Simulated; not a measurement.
# AcCl3 (P6_3/m): the host for defect calculations

Aim: the runs on the perfect crystal AcCl3 (P6_3/m) that a defect calculation needs first.

Calculated with an electronic-structure code; plane-wave PAW DFT, r2SCAN; relaxation of the host's cell and atoms, in the first sound run; inputs show where later runs differ.

## 1. Set-up

Symmetry: P6_3/m, No. 176, hexagonal system. Conventional cell: a = 7.696 Å, b = 7.696 Å, c = 4.569 Å, α = 90.00°, β = 90.00°, γ = 120.00°. Nearest to Ac lie 9 Cl at 3.03 to 3.05 Å. Nearest to Cl lie 3 Ac at 3.03 to 3.05 Å. Farther neighbours and most contacts between anions are not listed.

## 2. Host cell relaxation

Lattice and positions are set free, within the symmetry that the program keeps.

Contents of cell/input.yaml:

```yaml
crystal:
  lattice:
    - [7.6956355, 0.0, 0.0]
    - [-3.8478178, 6.6646159, 0.0]
    - [0.0, 0.0, 4.569003]
  atoms:
    - { symbol: Ac, position: [0.66666667, 0.33333333, 0.75] }
    - { symbol: Ac, position: [0.33333333, 0.66666667, 0.25] }
    - { symbol: Cl, position: [0.61040588, 0.69620808, 0.75] }
    - { symbol: Cl, position: [0.9141978, 0.61040588, 0.25] }
    - { symbol: Cl, position: [0.38959412, 0.30379192, 0.25] }
    - { symbol: Cl, position: [0.0858022, 0.38959412, 0.75] }
    - { symbol: Cl, position: [0.30379192, 0.9141978, 0.75] }
    - { symbol: Cl, position: [0.69620808, 0.0858022, 0.25] }
basis:
  ecutwfc: 500
  xc_grid: 2
hamiltonian:
  xc: r2scan
kpoints:
  mp_grid: { grid: [4, 4, 6] }
scf:
  occupations: { method: fixed }
  max_iter: 100
relax:
  f_tol: 0.005
  max_steps: 60
  cell: {}
output:
  forces: true
  stress: true
checkpoint:
  write: "../cell.run"
  compress: false
  write_wavefunctions: false
  write_every: 100000
```

The run is started by

```bash
> dft run input.yaml --threads 4 --pin off --max-ram 7536MiB --backend cpu --events-out ev --progress --plain --runs-dir out
```

Numbers of over 12 decimals in the logs are rounded to 6 here.

Log:

```text
[... repeated set-up lines and file paths are left out, and long positions are rounded to six places ...]
Warning: basis.ecutwfc = 500 eV is below the records' recommended 590 eV, and the density's cutoff is lower with it unless basis.ecutrho_ratio is high enough to keep the records' density cutoff: compare with a run at a higher cutoff
Engine: dft, aarch64-unknown-linux-gnu
Pseudopotentials: kind: paw
Pseudopotential: Ac, paw, valence charge 21, recommended cutoff 590 eV (normal), Ac.paw
Pseudopotential: Cl, paw, valence charge 7, recommended cutoff 500 eV (meta_gga), Cl.paw
Functional definition: r2SCAN
  parameter k0 = 0.174
  parameter k1 = 0.065
  parameter a1 = 4.9479
  exchange = r2scan_x(k0 = k0, k1 = k1, a1 = a1)
  correlation = r2scan_c
Crystal: 8 atoms, lattice volume = 234.337 Å³
Basis set: ecut = 500 eV, 5963 PW (Γ), exchange–correlation on 128×128×80 points (8 copies of the dense FFT grid, shifted against one another)
Bands: 51, of which v1, the nominal top of the filled ones, is band 42 counted from 1 (41 counted from 0)
Symmetry: 12 space group operations
Space group: P63/m (ITA 176), of the structure as read, at distance tolerance 6.2e-5 Å
k-points: 16 of 96
Non-local potential: Ac, projectors of the file, l = 0: 3, l = 1: 3, l = 2: 3, l = 3: 3
Non-local potential: Cl, projectors of the file, l = 0: 2, l = 1: 2, l = 2: 2
PAW form: soft (Blöchl's): semilocal exchange-correlation on the pseudo side does not see the compensation charge
PAW frozen core: Ac, regenerated for the run's functional (the file was generated under x = pbe(κ = 0.804, μ = 0.219515), c = pbe(β = 0.066725))
PAW frozen core: Cl, regenerated for the run's functional (the file was generated under x = pbe(κ = 0.804, μ = 0.219515), c = pbe(β = 0.066725))
PAW one-centre angular grid: Ac, 590 points (default); XC on 224 Gauss nodes
PAW one-centre angular grid: Cl, 302 points (default); XC on 160 Gauss nodes
Initial density: superposition of atomic densities (chi_scale 0.1, normalization cell, long waves kept (reshape's long-wave potential 0.08 eV rms))
Initial wavefunctions: pseudopotential atomic-orbital guess
Functional: x = r2scan, c = r2scan; τ floored in thin density (d = 2e-4 eV/Å³)
SCF iter   1: F=—  HF=-38615.598372 eV  |F-HF|=—  |Δ(HF+E_count)|=         —  Δρ=5.76e-2  dr2=2.01e1  dr2_τ=2.27e-1  ethr=3.10e-3  ⟨swp⟩=11.8  Hψ=4625  notcnv=0  defer=120
preconditioner: auto → Resta (q_TF=auto, 2.299 Å⁻¹)  ε∞=3.9  [insulator: Δε(μ)=3.397 eV  Ē_g=11.001 eV  n_scr=44 (ndim 8)  ℏωp=18.8 eV  f_vac=0.095  ε∞_Penn≈3.9]
SCF iter   2: F=—  HF=-38610.345620 eV  |F-HF|=—  |Δ(HF+E_count)|=    5.25e0  Δρ=1.86e-2  dr2=2.16e0  dr2_τ=1.49e-1  ethr=3.10e-3  ⟨swp⟩=8.8  Hψ=3044  notcnv=0  defer=94
SCF iter   3: F=—  HF=-38609.708585 eV  |F-HF|=—  |Δ(HF+E_count)|=   6.37e-1  Δρ=7.24e-3  dr2=2.62e-1  dr2_τ=9.55e-3  ethr=2.58e-3  ⟨swp⟩=5.9  Hψ=1804  notcnv=0  defer=85
automatic band count: iteration 3 solves 50 bands in place of 51: the levels show a gap, and the empty bands left out lie too high to hold charge; the band table lists the bands solved (type scf.n_extra_bands for more)
SCF iter   4: F=—  HF=-38609.651583 eV  |F-HF|=—  |Δ(HF+E_count)|=   5.70e-2  Δρ=1.69e-3  dr2=1.07e-2  dr2_τ=9.28e-4  ethr=3.12e-4  ⟨swp⟩=4.9  Hψ=1585  notcnv=0  defer=91
SCF iter   5: F=—  HF=-38609.655130 eV  |F-HF|=—  |Δ(HF+E_count)|=   3.55e-3  Δρ=4.65e-4  dr2=1.06e-3  dr2_τ=2.31e-5  ethr=1.28e-5  ⟨swp⟩=3.5  Hψ=1214  notcnv=0  defer=79
automatic band count: iteration 5 solves 49 bands in place of 50: the levels show a gap, and the empty bands left out lie too high to hold charge; the band table lists the bands solved (type scf.n_extra_bands for more)
SCF iter   6: F=—  HF=-38609.656150 eV  |F-HF|=—  |Δ(HF+E_count)|=   1.02e-3  Δρ=1.31e-4  dr2=9.04e-5  dr2_τ=3.20e-6  ethr=1.27e-6  ⟨swp⟩=3.2  Hψ=1238  notcnv=0  defer=78
SCF iter   7: F=—  HF=-38609.656003 eV  |F-HF|=—  |Δ(HF+E_count)|=   1.47e-4  Δρ=3.55e-5  dr2=8.02e-6  dr2_τ=2.49e-7  ethr=1.08e-7  ⟨swp⟩=2.0  Hψ=1079  notcnv=0  defer=75
SCF iter   8: F=—  HF=-38609.656011 eV  |F-HF|=—  |Δ(HF+E_count)|=   7.52e-6  Δρ=1.13e-5  dr2=3.43e-7  dr2_τ=1.93e-8  ethr=9.55e-9  ⟨swp⟩=2.0  Hψ=1074  notcnv=0  defer=75
SCF iter   9: F=-38609.656011 eV  HF=-38609.656011 eV  |F-HF|=1.65e-8  |Δ(HF+E_count)|=   4.51e-7  Δρ=3.43e-6  dr2=4.12e-8  dr2_τ=1.03e-9  ethr=1.19e-10  ⟨swp⟩=5.6  Hψ=3333  notcnv=0
SCF 1 converged in 9 iterations: F = -38609.656011 eV  dr2 = 4.12e-8
  greatest PAW one-centre occupation: 0.994 electrons in one spin orbital (limit 2), on the Ac atom at site 1 (counted from 0), in its partial waves of l = 2
relax step   1: F+E_penalty+E_count = -38609.65601116 eV  Δ(F+E_penalty+E_count) = +0.000e0 eV  max|allowed force component| = 1.633e-2 eV/Å  Δτ_max = 0.0000 Å  P = +0.096 GPa  Ω = 234.337 Å³  (9 SCF iters, dr2 threshold 1.00e-7 eV, accepted)
[... the SCF cycles and remarks between the steps are left out from here to the last step ...]
relax step   2: F+E_penalty+E_count = -38609.65618738 eV  Δ(F+E_penalty+E_count) = -1.762e-4 eV  max|allowed force component| = 5.850e-3 eV/Å  Δτ_max = 0.0048 Å  P = -0.035 GPa  Ω = 235.104 Å³  energy of the carried Pulay correction = -1.909e-4 eV  (6 SCF iters, dr2 threshold 3.14e-8 eV, accepted)
relax step   3: F+E_penalty+E_count = -38609.65627453 eV  Δ(F+E_penalty+E_count) = -8.716e-5 eV  max|allowed force component| = 1.103e-3 eV/Å  Δτ_max = 0.0012 Å  P = +0.001 GPa  Ω = 235.030 Å³  energy of the carried Pulay correction = -1.725e-4 eV  (4 SCF iters, dr2 threshold 1.29e-8 eV, accepted)
Initial wavefunctions: pseudopotential atomic-orbital guess (no wavefunctions were taken with the density)
iter 1 solved again at ethr=2.56e-7 eV; its pass at ethr=3.10e-3 eV (dr2=2.15e-4 eV) is discarded
SCF iter   1: F=—  HF=-38609.623919 eV  |F-HF|=—  |Δ(HF+E_count)|=         —  Δρ=7.49e-4  dr2=4.42e-5  dr2_τ=4.42e-7  ethr=2.56e-7  ⟨swp⟩=4.7  Hψ=5581  notcnv=0  defer=107
SCF iter   2: F=—  HF=-38609.646594 eV  |F-HF|=—  |Δ(HF+E_count)|=   2.27e-2  Δρ=3.76e-4  dr2=8.78e-6  dr2_τ=1.85e-4  ethr=5.27e-8  ⟨swp⟩=3.0  Hψ=1571  notcnv=0  defer=107
SCF iter   3: F=—  HF=-38609.656600 eV  |F-HF|=—  |Δ(HF+E_count)|=   1.00e-2  Δρ=7.88e-5  dr2=5.30e-6  dr2_τ=7.14e-6  ethr=1.04e-8  ⟨swp⟩=3.2  Hψ=1601  notcnv=0  defer=107
SCF iter   4: F=—  HF=-38609.656424 eV  |F-HF|=—  |Δ(HF+E_count)|=   1.76e-4  Δρ=2.32e-5  dr2=2.24e-6  dr2_τ=4.35e-7  ethr=6.31e-9  ⟨swp⟩=2.2  Hψ=1139  notcnv=0  defer=105
SCF iter   5: F=—  HF=-38609.656422 eV  |F-HF|=—  |Δ(HF+E_count)|=   1.90e-6  Δρ=6.93e-6  dr2=5.68e-7  dr2_τ=1.35e-8  ethr=2.67e-9  ⟨swp⟩=2.0  Hψ=1048  notcnv=0  defer=105
SCF iter   6: F=—  HF=-38609.656422 eV  |F-HF|=—  |Δ(HF+E_count)|=  7.71e-10  Δρ=2.50e-6  dr2=6.69e-8  dr2_τ=5.02e-10  ethr=6.76e-10  ⟨swp⟩=2.0  Hψ=1073  notcnv=0  defer=105
SCF iter   7: F=—  HF=-38609.656422 eV  |F-HF|=—  |Δ(HF+E_count)|=   3.23e-8  Δρ=2.95e-7  dr2=2.21e-10  dr2_τ=3.23e-11  ethr=7.97e-11  ⟨swp⟩=2.0  Hψ=1199  notcnv=0  defer=105
SCF iter   8: F=-38609.656422 eV  HF=-38609.656422 eV  |F-HF|=1.02e-10  |Δ(HF+E_count)|=  1.75e-10  Δρ=8.78e-8  dr2=3.53e-11  dr2_τ=4.44e-13  ethr=1.00e-12  ⟨swp⟩=5.7  Hψ=3255  notcnv=0
SCF 4 converged in 8 iterations: F = -38609.656422 eV  dr2 = 3.53e-11
relax step   4: F+E_penalty+E_count = -38609.65642233 eV  Δ(F+E_penalty+E_count) = -1.478e-4 eV  max|allowed force component| = 1.098e-3 eV/Å  Δτ_max = 0.0000 Å  P = +0.002 GPa  Ω = 235.030 Å³  stress off target by 1.49e-2 GPa  SCF on the basis re-selected at this cell (its energy is not comparable with the rows above)  (8 SCF iters)
basis re-selected at this cell: Δ(F+E_penalty+E_count) = -1.478e-4 eV, ΔP = +0.001 GPa vs the last step (what re-selecting the basis moved, of the pressure what is left beyond the Pulay correction that the steps carried, after the strain that the cell walked [...]
SCF converged after 8 iterations
Free energy (F): -38609.656422 eV
Harris-Foulkes:  -38609.656422 eV  (|F-HF|=1.02e-10)
Internal energy: -38609.656422 eV  (E = F + TS)
E sigma→0 (E₀):  -38609.656422 eV
Fermi energy:    4.100579 eV
--- Per-component energies (eV) ---
  E_band       = -1623.776236
  E_kinetic    = 1757.531772
  E_local      = -10002.396408  (includes V_loc(G=0)·N_el)
  E_nonlocal   = 1425.160203
  E_hartree    = 3644.255018
  E_xc         = -1836.276046
  E_vxc        = -1311.507378  (∫ρ·V_xc dr)
  E_paw        = -27345.039256  (= ΣΔE_a)
  E_vpaw       = -854.754639  (= ΣTr[D̂ρ^β])
  E_aug_tail   = 0.032857  (compensation charges beyond the density's cutoff)
  E_vtau       = 73.647364  (kinetic-family band-sum trace: ∫τ·v_τ [+ j·A + Jᵃ·Aᵃ] dr)
  E_ewald      = -6252.756114
  E_core_change = -0.168449  (= ΣΔE_core)
  E_smearing   = -0.000000  (= −TS)
  E_closure    = 0.000000  (closes the sum)
  Σ components = -38609.656422   (vs F -38609.656422, Δ=0.00e0)
--- Forces (eV/Å), atoms counted from 1 ---
  atom   1  Ac     0.00000000     0.00000000     0.00000000
  atom   2  Ac    -0.00000000    -0.00000000     0.00000000
  atom   3  Cl     0.00041249    -0.00103010     0.00000000
  atom   4  Cl     0.00109834    -0.00015783     0.00000000
  atom   5  Cl    -0.00041249     0.00103010     0.00000000
  atom   6  Cl    -0.00109834     0.00015783     0.00000000
  atom   7  Cl     0.00068585     0.00087228     0.00000000
  atom   8  Cl    -0.00068585    -0.00087228     0.00000000
  max |Σ_I F_I| component: 7.59e-19 eV/Å
--- Stress (GPa, compression-positive) ---
        0.010125       0.000000      -0.000000
       -0.000000       0.010125       0.000000
       -0.000000       0.000000      -0.014869
  P = ⅓ Tr σ = 0.0018 GPa (0.018 kbar)
--- Relaxed structure (3 steps of the walk, 3 accepted, 1 SCFs on fresh bases) ---
  F+E_penalty+E_count = -38609.65642233 eV   max|allowed force component| = 1.098e-3 eV/Å   (the final SCF, on the basis selected at the relaxed cell)
  cell:  # Å, volume = 235.0300 Å³
    - [7.707026, 2.8910239246303002e-8, 0]
    - [-3.853513, 6.674480, 0]
    - [0, 0, 4.568977]
  atoms:
    - { symbol: Ac, position: [0.666667, 0.333333, 0.750000] }
    - { symbol: Ac, position: [0.333333, 0.666667, 0.250000] }
    - { symbol: Cl, position: [0.609822, 0.696211, 0.750000] }
    - { symbol: Cl, position: [0.913611, 0.609822, 0.250000] }
    - { symbol: Cl, position: [0.390178, 0.303789, 0.250000] }
    - { symbol: Cl, position: [0.086389, 0.390178, 0.750000] }
    - { symbol: Cl, position: [0.303789, 0.913611, 0.750000] }
    - { symbol: Cl, position: [0.696211, 0.086389, 0.250000] }
```

Elapsed: 29 s, on 4 threads of Arm Neoverse V1, shared host; peak memory 1.2 GiB; 1.9 min of CPU time.

Relaxation path:

```csv
step,energy less that of the first step (eV),largest force component (eV/Å),pressure (GPa),volume (Å³)
1,0.0000,0.0163,0.10,234.34
2,-0.0002,0.0059,-0.04,235.10
3,-0.0003,0.0011,0.00,235.03
4*,-0.0004,0.0011,0.00,235.03
```

Relaxation steps marked * repeat the geometry before them on a plane-wave basis chosen anew for their cell, so energy and pressure can jump there.

The run keeps the 12 symmetry operations that it works with, so distortions that break them were not tested.

```csv
"conventional cell, symmetrised",before,after,change
a (Å),7.696,7.707,+0.1 %
b (Å),7.696,7.707,+0.1 %
c (Å),4.569,4.569,-0.0 %
volume (Å³/atom),29.29,29.38,+0.3 %
```

This step gave:

* pressure: 0.001794 GPa

The cell grew by 0.3 % in volume.

## 3. Primitive cell on a dense mesh

A dense mesh gives the host's converged energy, against which the supercell's sampling is tested.

This step: plane-wave PAW DFT, r2SCAN; single point of the host's primitive cell on a dense mesh.

Contents of dense/input.yaml:

```yaml
crystal:
  lattice:
    - [7.7070255122, 2.89e-08, 0.0]
    - [-3.8535127811, 6.6744798667, 0.0]
    - [0.0, 0.0, 4.5689772331]
  atoms:
    - { symbol: Ac, position: [0.6666666667, 0.3333333333, 0.75] }
    - { symbol: Ac, position: [0.3333333333, 0.6666666667, 0.25] }
    - { symbol: Cl, position: [0.6098216232, 0.6962109981, 0.75] }
    - { symbol: Cl, position: [0.9136106251, 0.6098216232, 0.25] }
    - { symbol: Cl, position: [0.3901783768, 0.3037890019, 0.25] }
    - { symbol: Cl, position: [0.0863893749, 0.3901783768, 0.75] }
    - { symbol: Cl, position: [0.3037890019, 0.9136106251, 0.75] }
    - { symbol: Cl, position: [0.6962109981, 0.0863893749, 0.25] }
basis:
  ecutwfc: 500
  xc_grid: 2
hamiltonian:
  xc: r2scan
kpoints:
  mp_grid: { grid: [4, 4, 6] }
scf:
  occupations: { method: fermi_dirac, width: 0.01 }
  max_iter: 80
```

Log:

```text
[...]
Crystal: 8 atoms, lattice volume = 235.030 Å³
Basis set: ecut = 500 eV, 5975 PW (Γ), exchange–correlation on 128×128×80 points (8 copies of the dense FFT grid, shifted against one another)
Bands: 50, of which v1, the nominal top of the filled ones, is band 42 counted from 1 (41 counted from 0)
Symmetry: 12 space group operations
[...]
k-points: 16 of 96
[...]
SCF iter   1: F=—  HF=-38615.580903 eV  |F-HF|=—  |Δ(HF+E_count)|=         —  Δρ=5.74e-2  dr2=2.00e1  dr2_τ=2.25e-1  ethr=3.10e-3  ⟨swp⟩=20.6  Hψ=6060  notcnv=0
[...]
SCF iter   9: F=-38609.656422 eV  HF=-38609.656422 eV  |F-HF|=1.92e-8  |Δ(HF+E_count)|=   1.22e-6  Δρ=2.83e-6  dr2=2.28e-8  dr2_τ=1.23e-9  ethr=2.80e-10  ⟨swp⟩=3.1  Hψ=1987  notcnv=0
SCF 1 converged in 9 iterations: F = -38609.656422 eV  dr2 = 2.28e-8
[...]
SCF converged after 9 iterations
Free energy (F): -38609.656422 eV
[...]
Internal energy: -38609.656422 eV  (E = F + TS)
E sigma→0 (E₀):  -38609.656422 eV
Fermi energy:    6.914869 eV
[...]
```

Elapsed: 9.4 s, on 4 threads; peak memory 1.1 GiB.

Reading the cycles: dr2 is the Hartree energy of the density residual (eV), the measure of convergence; HF is the Harris–Foulkes estimate of the energy, which meets the free energy F at convergence.

## 4. Self-consistent run

This step: plane-wave PAW DFT, r2SCAN; single point of the defect-free supercell, a test of its k-points.

System of this step: AcCl3 (P6_3/m). The cell holds 48 atoms: 12 Ac and 36 Cl. Cell: a = 13.349 Å, b = 13.349 Å, c = 9.138 Å, α = 90.0°, β = 90.0°, γ = 120.0°.

Contents of pristine.sampling/input.yaml:

```yaml
crystal:
  lattice:
    - [11.5605382432, 6.6744799245, 0.0]
    - [-11.5605382933, 6.6744798378, 0.0]
    - [0.0, 0.0, 9.1379544663]
  atoms:
    - { symbol: Ac, position: [0.0, 0.3333333333, 0.375] }
    - { symbol: Ac, position: [0.3333333333, 0.0, 0.375] }
    - { symbol: Ac, position: [0.6666666667, 0.6666666666, 0.375] }
    - { symbol: Ac, position: [0.0, 0.6666666667, 0.125] }
    - { symbol: Ac, position: [0.3333333333, 0.3333333334, 0.125] }
    - { symbol: Ac, position: [0.6666666667, 0.0, 0.125] }
    - { symbol: Cl, position: [0.1020108737, 0.5942001244, 0.375] }
    - { symbol: Cl, position: [0.4353442071, 0.260866791, 0.375] }
    - { symbol: Cl, position: [0.7686775404, 0.9275334577, 0.375] }
    - { symbol: Cl, position: [0.1744774161, 0.4353442071, 0.125] }
    - { symbol: Cl, position: [0.5078107495, 0.1020108737, 0.125] }
    - { symbol: Cl, position: [0.8411440828, 0.7686775404, 0.125] }
    - { symbol: Cl, position: [0.2313224596, 0.0724665423, 0.125] }
    - { symbol: Cl, position: [0.5646557929, 0.739133209, 0.125] }
    - { symbol: Cl, position: [0.8979891263, 0.4057998756, 0.125] }
    - { symbol: Cl, position: [0.1588559172, 0.2313224596, 0.375] }
    - { symbol: Cl, position: [0.4921892505, 0.8979891263, 0.375] }
    - { symbol: Cl, position: [0.8255225839, 0.5646557929, 0.375] }
    - { symbol: Cl, position: [0.0724665423, 0.8411440828, 0.375] }
    - { symbol: Cl, position: [0.4057998756, 0.5078107495, 0.375] }
    - { symbol: Cl, position: [0.739133209, 0.1744774161, 0.375] }
    - { symbol: Cl, position: [0.260866791, 0.8255225839, 0.125] }
    - { symbol: Cl, position: [0.5942001244, 0.4921892505, 0.125] }
    - { symbol: Cl, position: [0.9275334577, 0.1588559172, 0.125] }
    - { symbol: Ac, position: [0.0, 0.3333333333, 0.875] }
    - { symbol: Ac, position: [0.3333333333, 0.0, 0.875] }
    - { symbol: Ac, position: [0.6666666667, 0.6666666666, 0.875] }
    - { symbol: Ac, position: [0.0, 0.6666666667, 0.625] }
    - { symbol: Ac, position: [0.3333333333, 0.3333333334, 0.625] }
    - { symbol: Ac, position: [0.6666666667, 0.0, 0.625] }
    - { symbol: Cl, position: [0.1020108737, 0.5942001244, 0.875] }
    - { symbol: Cl, position: [0.4353442071, 0.260866791, 0.875] }
    - { symbol: Cl, position: [0.7686775404, 0.9275334577, 0.875] }
    - { symbol: Cl, position: [0.1744774161, 0.4353442071, 0.625] }
    - { symbol: Cl, position: [0.5078107495, 0.1020108737, 0.625] }
    - { symbol: Cl, position: [0.8411440828, 0.7686775404, 0.625] }
    - { symbol: Cl, position: [0.2313224596, 0.0724665423, 0.625] }
    - { symbol: Cl, position: [0.5646557929, 0.739133209, 0.625] }
    - { symbol: Cl, position: [0.8979891263, 0.4057998756, 0.625] }
    - { symbol: Cl, position: [0.1588559172, 0.2313224596, 0.875] }
    - { symbol: Cl, position: [0.4921892505, 0.8979891263, 0.875] }
    - { symbol: Cl, position: [0.8255225839, 0.5646557929, 0.875] }
    - { symbol: Cl, position: [0.0724665423, 0.8411440828, 0.875] }
    - { symbol: Cl, position: [0.4057998756, 0.5078107495, 0.875] }
    - { symbol: Cl, position: [0.739133209, 0.1744774161, 0.875] }
    - { symbol: Cl, position: [0.260866791, 0.8255225839, 0.625] }
    - { symbol: Cl, position: [0.5942001244, 0.4921892505, 0.625] }
    - { symbol: Cl, position: [0.9275334577, 0.1588559172, 0.625] }
basis:
  ecutwfc: 500
  xc_grid: 2
hamiltonian:
  xc: r2scan
kpoints:
  mp_grid: { grid: [1, 1, 1], shift: [0.25, 0.25, 0.25] }
scf:
  occupations: { method: fermi_dirac, width: 0.01 }
  max_iter: 80
```

Log:

```text
[...]
Crystal: 48 atoms, lattice volume = 1410.180 Å³
Basis set: ecut = 500 eV, 35895 PW (Γ), exchange–correlation on 240×240×150 points (8 copies of the dense FFT grid, shifted against one another)
Bands: 300, of which v1, the nominal top of the filled ones, is band 252 counted from 1 (251 counted from 0)
Symmetry: 12 space group operations
k-points: 1
[...]
SCF iter   1: F=—  HF=-231693.469826 eV  |F-HF|=—  |Δ(HF+E_count)|=         —  Δρ=5.74e-2  dr2=1.20e2  dr2_τ=1.35e0  ethr=3.10e-3  ⟨swp⟩=20.0  Hψ=2405  notcnv=0
[...]
SCF iter   9: F=-231657.935803 eV  HF=-231657.935803 eV  |F-HF|=2.47e-8  |Δ(HF+E_count)|=   8.86e-6  Δρ=5.50e-6  dr2=4.16e-7  dr2_τ=1.68e-8  ethr=1.98e-10  ⟨swp⟩=2.0  Hψ=848  notcnv=0
SCF 1 converged in 9 iterations: F = -231657.935803 eV  dr2 = 4.16e-7
[...]
SCF converged after 9 iterations
Free energy (F): -231657.935803 eV
[...]
Internal energy: -231657.935803 eV  (E = F + TS)
E sigma→0 (E₀):  -231657.935803 eV
Fermi energy:    7.025998 eV
[...]
```

Elapsed: 38 s, on 4 threads; peak memory 4.9 GiB; 2.3 min of CPU time.

Numbers from this step:

```yaml
energy_over_dense_mesh: 5.69e-5 eV/atom
```

(Continued in part 2 of 3.)

[Logs are printed without paths, hosts, clocks, repeated set-up lines and the standing remarks that a program may print on its own settings, such as how far it seeks lower states.]

[Hosts, paths, dates, database ids (printed as entryN), source tags and the programs' standing remarks are cut or masked in the printed files.]

[Runs of the host that timed out are not shown.]

[For some hosts the program warned that the k-mesh of the response run may be too coarse for force constants and the static dielectric constant; such warnings are not always shown.]
